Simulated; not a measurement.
# BP (F-43m): Pb_B, q = −1, part 2 of 2

Aim: the structure, spin and electronic states of Pb_B in BP (F-43m) with charge −1. The model is a cell of 54 host atoms with 1 B taken out and 1 Pb put in.

Plane-wave PAW DFT, r2SCAN; relaxation and single points of a defect supercell at fixed charge in a uniform background.

So far: Set-up; Geometry, r2SCAN.

### Step 3. Single point

Level of this step: plane-wave PAW DFT, r2SCAN; single point of a charged defect supercell on the structure relaxed with r2SCAN; PAW set soft_1.

This run also reports how far each state near the gap is spread.

qm1.point/input.yaml reads:

```yaml
crystal:
  checkpoint: "../qm1.relax.run"
  host: checkpoint
total_charge: -1
basis:
  ecutwfc: 500
  xc_grid: 2
hamiltonian:
  xc: r2scan
  pseudopotentials: { kind: paw, paw: { folder: soft_1 } }
kpoints:
  mp_grid: { grid: [2, 2, 2], shift: [0.5, 0.5, 0.5] }
scf:
  occupations: { method: fixed }
  max_iter: 60
output:
  forces: true
  eigenvalues: true
  charged_corrections:
    epsilon: 9.31
    static_epsilon: 9.42
    defect_position: [0.666667, 0.333333, 0.666667]
  eigenstates: { localisation: true }
  populations: true
  band_densities: [{ bands: [v1, v1] }, { bands: [c1, c1] }]
  write_density: true
  write_potential: true
  volumetric_format: npy
  elf: true
checkpoint:
  read: "../qm1.relax.run"
  write: "../qm1.point.run"
  compress: false
  write_wavefunctions: false
  write_every: 100000
```

The run is started by

```console
$ dft run input.yaml --threads 4 --pin off --max-ram 7536MiB --backend cpu --events-out ev --progress --plain --runs-dir out
```

Numbers of over 12 decimals in the logs are rounded to 6 here.

The program printed:

```text
[...]
crystal.checkpoint: the structure is that of <dir>, a `relax` run, at its step 7: its result, under r2scan at a charge of -1 e; 54 atoms read, 0 with a starting moment; crystal.structure_sha256 for this input is
[...]
Crystal: 54 atoms, lattice volume = 630.129 Å³
Basis set: ecut = 500 eV, 16049 PW (Γ), exchange–correlation on 144×144×144 points (8 copies of the dense FFT grid, shifted against one another)
Bands: 168, of which v1, the nominal top of the filled ones, is band 114 counted from 1 (113 counted from 0)
Symmetry: 1 space group operations
[...]
k-points: 4 of 8 (time reversal used)
[...]
SCF iter   1: F=—  HF=-36498.155378 eV  |F-HF|=—  |Δ(HF+E_count)|=         —  Δρ=2.16e-6  dr2=2.48e-8  dr2_τ=3.95e-10  ethr=3.45e-11  ⟨swp⟩=3.0  Hψ=1589  notcnv=0
[...]
SCF iter   2: F=-36498.155378 eV  HF=-36498.155378 eV  |F-HF|=4.68e-9  |Δ(HF+E_count)|=   7.62e-9  Δρ=1.37e-6  dr2=1.01e-8  dr2_τ=1.56e-10  ethr=1.09e-11  ⟨swp⟩=9.8  Hψ=3529  notcnv=0
SCF 1 converged in 2 iterations: F = -36498.155378 eV  dr2 = 1.01e-8
[...]
SCF converged after 2 iterations
Free energy (F): -36498.155378 eV
[...]
Internal energy: -36498.155378 eV  (E = F + TS)
E sigma→0 (E₀):  -36498.155378 eV
Fermi energy:    11.158854 eV
[...]
--- Forces (eV/Å), atoms counted from 1 ---
  atom   1  B      0.00236557    -0.00007962    -0.00010655
  atom   2  P      0.00110337    -0.00299329    -0.00083784
  [... 19 atoms left out ...]
  atom  22  P      0.00164965    -0.00555263    -0.00248370
  [... 1 atom left out ...]
  atom  24  P      0.00023447     0.00182451    -0.00000818
  atom  25  B     -0.00080704     0.00143184    -0.00136056
  [... 2 atoms left out ...]
  atom  28  P      0.00213294    -0.00619631    -0.00040854
  atom  29  B     -0.00348025     0.00024304     0.00014274
  [... 7 atoms left out ...]
  atom  37  B      0.00051860    -0.00063721    -0.00162305
  [... 2 atoms left out ...]
  atom  40  P      0.00146761     0.00121035    -0.00013052
  atom  41  B     -0.00154337     0.00341870     0.00123106
  [... 1 atom left out ...]
  atom  43  B      0.00172851     0.00017222     0.00015484
  [... 3 atoms left out ...]
  atom  47  Pb     0.00038618    -0.00112858     0.00383350
  [... 7 atoms left out ...]
  max |Σ_I F_I| component: 2.61e-3 eV/Å
--- Charged-cell corrections in eV (Makov–Payne, q = -1.000 e, ε = 9.310 of the electrons, 9.420 with the ions) ---
[...]
E_corr1          = +0.260537  (monopole, q²α_M/2εL)
  F Makov-Payne    = n/a  (the rows are of the electrons' constant alone; dft place-levels tells what screens the charge)
[...]
--- Band table (eV) ---
[...]
[... further k-points left out ...]
--- Löwdin populations: 54 sites ---
  site symbol       q [e]
     0      B      3.6600
     1      P      4.2761
  [... 19 atoms left out ...]
    21      P      4.4789
  [... 1 atom left out ...]
    23      P      4.4839
    24      B      3.6786
  [... 2 atoms left out ...]
    27      P      4.4838
    28      B      3.6800
  [... 7 atoms left out ...]
    36      B      3.6785
  [... 2 atoms left out ...]
    39      P      4.4839
    40      B      3.6800
  [... 1 atom left out ...]
    42      B      3.6841
  [... 3 atoms left out ...]
    46     Pb     13.5990
  [... 7 atoms left out ...]
  spilling = 0.009588 (of n_electrons = 228.000000)
--- Band densities, each state counted as filled ---
  window                                       electrons  max residual (eV)  cut levels
  bands: [v1, v1]                               2.000000             3.0e-9           0
  bands: [c1, c1]                               2.000000             1.6e-4           1
```

Run time: 13 s. Hardware: 4 threads of Intel Xeon Platinum 8559C (Emerald Rapids), shared host; peak memory 2.8 GiB.

From eigenstates.tsv, first k-point; energies on the run's zero. The participation number counts the atoms that a state is spread over, of 54; bands count from 0.

| spin | band | energy (eV) | occupation | participation | largest share on | share |
| --- | --- | --- | --- | --- | --- | --- |
| both | 108 | 8.849 | 2.00 | 38.3 | P28 | 0.06 |
| both | 109 | 8.850 | 2.00 | 38.3 | P40 | 0.06 |
| both | 110 | 9.011 | 2.00 | 26.5 | P22 | 0.11 |
| both | 111 | 9.800 | 2.00 | 27.1 | P28 | 0.09 |
| both | 112 | 9.801 | 2.00 | 27.1 | P40 | 0.10 |
| both | 113 | 11.107 | 2.00 | 39.0 | Pb47 | 0.06 |
| both | 114 | 11.494 | 0.00 | 50.9 | P2 | 0.03 |
| both | 115 | 11.494 | 0.00 | 50.9 | P32 | 0.03 |
| both | 116 | 11.787 | 0.00 | 50.4 | B39 | 0.03 |
| both | 117 | 11.787 | 0.00 | 50.4 | P36 | 0.03 |
| both | 118 | 11.837 | 0.00 | 44.8 | P22 | 0.04 |

Under r2SCAN at the first k-point of a 2×2×2 shifted mesh, the highest filled state is spread over 39 of 54 atoms, and the lowest empty one, 0.39 eV above it, is spread over 51 of 54 atoms.

Valence electrons by atom (Löwdin), nearest atoms first, with the excess over far atoms of the same element, which can also hold differences between inequivalent host sites (the log counts sites from 0):

| atom | distance from the centre (Å) | electrons | excess |
| --- | --- | --- | --- |
| Pb47 | 0.01 | 13.599 | - |
| P22 | 2.37 | 4.479 | 0.183 |
| P24 | 2.37 | 4.484 | 0.188 |
| P40 | 2.38 | 4.484 | 0.188 |
| P28 | 2.38 | 4.484 | 0.188 |
| B37 | 3.26 | 3.678 | 0.024 |
| B41 | 3.26 | 3.680 | 0.025 |
| B25 | 3.26 | 3.679 | 0.024 |

Smooth density of the highest filled band in the ac plane at fractional y = 0.333, through the centre, with atoms of B and Pb within 0.45 Å of it.

Ten even steps from '0' (-3.53 × 1e-2 Å⁻³) to '9' (1.61 × 1e-2 Å⁻³), each cell a mean:
```
777777777788777777777777777
777777777778888877777777777
666778877777788777777788877
666777877777777777777778877
777777777777777777777777777
777767777777777999988777777
887767777777778996799777777
798777787787777881069877777
789877788788777786259877777
778777777777777778899877777
777777777777777777899777887
777777877677777777777777887
777777777777777777777777887
777777777777777778777777788
777777777877777778877777788
787766777787776777777777777
788777777777777788777777777
778777777777777778877777777
777778877777778777777778877
777777777667777777667777777
776667777777777777777777777
777667788777777788877766777
777767788877777789987776777
777777777777777777887776677
```
Columns run along a (9.6 Å), rows up along c (9.6 Å). Atoms in or near the plane, at fractional coordinates: B at (0.00, 0.00), B at (0.01, 0.33), B at (0.01, 0.67), B at (0.33, 0.00), B at (0.33, 0.33), B at (0.33, 0.67), B at (0.67, 0.00), B at (0.67, 0.33), Pb at (0.67, 0.67).

Smooth density of the lowest empty band in the ac plane at fractional y = 0.333, through the centre, with atoms of B and Pb within 0.45 Å of it.

Ten even steps from '0' (-1.17 × 1e-2 Å⁻³) to '9' (1.29 × 1e-2 Å⁻³), each cell a mean:
```
666556555676666678765566555
666556765566666778865567655
666666786555555677765567766
666666677655555555555556776
666666566655555555555555555
556667656665566766655555555
555567876776557864686556666
555556787786555770067556787
665555677676665575136556788
666666556666688657767656777
566777655666689965687655666
666667766666678986566655566
666666666666667776555555566
666665556666666666665555566
666666666666666667876555567
655566666676666666787666566
676556666666666567766677655
677555776665566557886568865
566555566665567656777666775
555554556666667765667666666
555555555566666765566666555
655555665556666665556666656
766555677556666666555666666
676555566666666566555566666
```
Columns run along a (9.6 Å), rows up along c (9.6 Å). Atoms in or near the plane, at fractional coordinates: B at (0.00, 0.00), B at (0.01, 0.33), B at (0.01, 0.67), B at (0.33, 0.00), B at (0.33, 0.33), B at (0.33, 0.67), B at (0.67, 0.00), B at (0.67, 0.33), Pb at (0.67, 0.67).

ELF in the ac plane at fractional y = 0.333, through the centre, with atoms of B and Pb within 0.45 Å of it. It is the smooth field of the valence electrons, not physical close to the nuclei.

Ten even steps from '_' (0.02) to '@' (0.90), each cell a mean:
```
__--%%@@%%##@@@@++..==@@@@##**%%@@**..--%%@@%%##@@@@++
**++%%@@@@**##@@@@**++##%%%%**##%%%%**++%%@@@@**##@@@@
##++++%%%%**++##%%##++==**########**++==++%%%%**++##%%
++--::--**########++--..::==**####++--....--**########
**::____::**@@@@%%**::____::--======--..____::**@@@@@@
##==..__..==##@@@@##==____..--==--------::____==##@@@@
==++==::::==++++==++++::..::--==::....--==::..::++++==
__--####++**##++____==**==----==::____..--------++++..
..::%%@@%%##@@@@++..==%%%%**++==--..____----++**##%%**
##==##@@@@**##@@@@++++%%@@%%####++--::::----**####%%@@
%%++++##%%**++##%%**==**%%##**####++======--++####**%%
**++::--++########++::--++****####**------::==**##****
##==..__::**@@@@%%**::__..==##%%%%##==..____..==##%%%%
%%++..____--##@@@@##--..__..++%%@@%%**::______::**%%@@
++++--....--++++====++--::..--++**++====--::::--++++++
__--**++==**##++..__--##**==++**++..__==##**++**##++..
__::%%@@%%##@@@@++..--%%@@%%##%%@@++..--%%@@%%##@@@@++
++++%%@@@@**##@@@@**==%%@@@@**##@@@@**==%%@@@@**##@@@@
##++**%%%%**==##%%##++++%%%%**==##%%##++**%%%%**++##%%
++--::==**########++::::--++########++--::--**########
**::____::**@@@@%%++..____::++%%@@@@**::____::**@@@@@@
##--..__..==%%@@@@**--..__..--**@@@@%%==..__..--##@@@@
====--::..==++++--==++====--==++======++==::..--++++==
__--##**++**##==____==%%##**##%%**..__--##**++**##++__
```
Columns run along a (9.6 Å), rows up along c (9.6 Å). Atoms in or near the plane, at fractional coordinates: B at (0.00, 0.00), B at (0.01, 0.33), B at (0.01, 0.67), B at (0.33, 0.00), B at (0.33, 0.33), B at (0.33, 0.67), B at (0.67, 0.00), B at (0.67, 0.33), Pb at (0.67, 0.67).

From the caveats of place-levels on the r2SCAN run of this state at a 2×2×2 shifted mesh, each cut to its opening words:

- charge −1: it parts from the run at its places by a charge that spreads by about 2.5 Å along one vector (1.4 Å or more is wide), by its potential at epsilon 9.31, taken [...]
- charge −1: a band-filling correction moves a carrier to the host's band edge, which changes its energy by -0.144 eV
- charge −1: its alignment with the host at atomic sites is doubtful: the mean over the far sites moves by +0.0814 eV from their farther parts to their nearer, more than [...]

### Step 4. Outcome

```yaml
charge: −1
total_moment: none, the run has no spin polarisation
energy_gained_in_the_first_finished_relaxation_of_this_state_as_set_up: 13.10 eV, from the randomly displaced start
largest_displacement_from_the_ideal_sites: 0.41 Å
neighbours_of_pb47: P 2.38, P 2.38, P 2.38, P 2.38, B 3.26, B 3.26, B 3.26, B 3.26, B 3.26, B 3.26, B 3.26, B 3.27, B 3.27, B 3.27 Å
move_of_pb47_off_its_site: 0.01 Å
highest_filled_state_at_the_first_k_point: spread over 39 of 54 atoms
lowest_empty_state_at_the_first_k_point: 0.39 eV above it, spread over 51 of 54 atoms
```

At charge −1 the cell relaxes by 13.10 eV from its start (a figure that depends in part on that start) in its first finished relaxation; after the last one (r2SCAN) atoms stand up to 0.41 Å from the ideal sites; at the first k-point the highest filled state is spread over 39 of 54 atoms and the lowest empty one lies 0.39 eV above it. place-levels (r2SCAN) holds charge −1 at 0 μB (lowest) and 2 μB (0.60 eV over the lowest), and puts (0/−1) at 1.47 eV (with band filling) above the valence top, with a gap of 1.41 eV. The energy fell by 13.095 eV from the randomly displaced start; against the sites as typed, P24 ends farthest off, by 0.41 Å, once the mean shift is taken out. Against a neutral run at the same places, place-levels reads the difference in charge as wide (2.52 Å where it is widest against the cell, wide from 1.36 Å); the carrier so read can be that of either run. Under r2SCAN at a 2×2×2 shifted mesh, the place-levels run that reads this state adds a band-filling term of -0.14 eV, which it does where it finds carriers beyond a band edge of the host. Limits: r2SCAN makes the gap too small and tends to spread out bound carriers; spin–orbit coupling, which can matter with heavy atoms, is left out.

[Logs are printed without paths, hosts, clocks, repeated set-up lines and the standing remarks that a program may print on its own settings, such as how far it seeks lower states.]

[Hosts, paths, dates, database ids (printed as entryN), source tags and the programs' standing remarks are cut or masked in the printed files.]

[A defect's name tells the site on which it was built; relaxed atoms can leave that site.]

[For some hosts the program warned that the k-mesh of the response run may be too coarse for force constants and the static dielectric constant; such warnings are not shown here.]
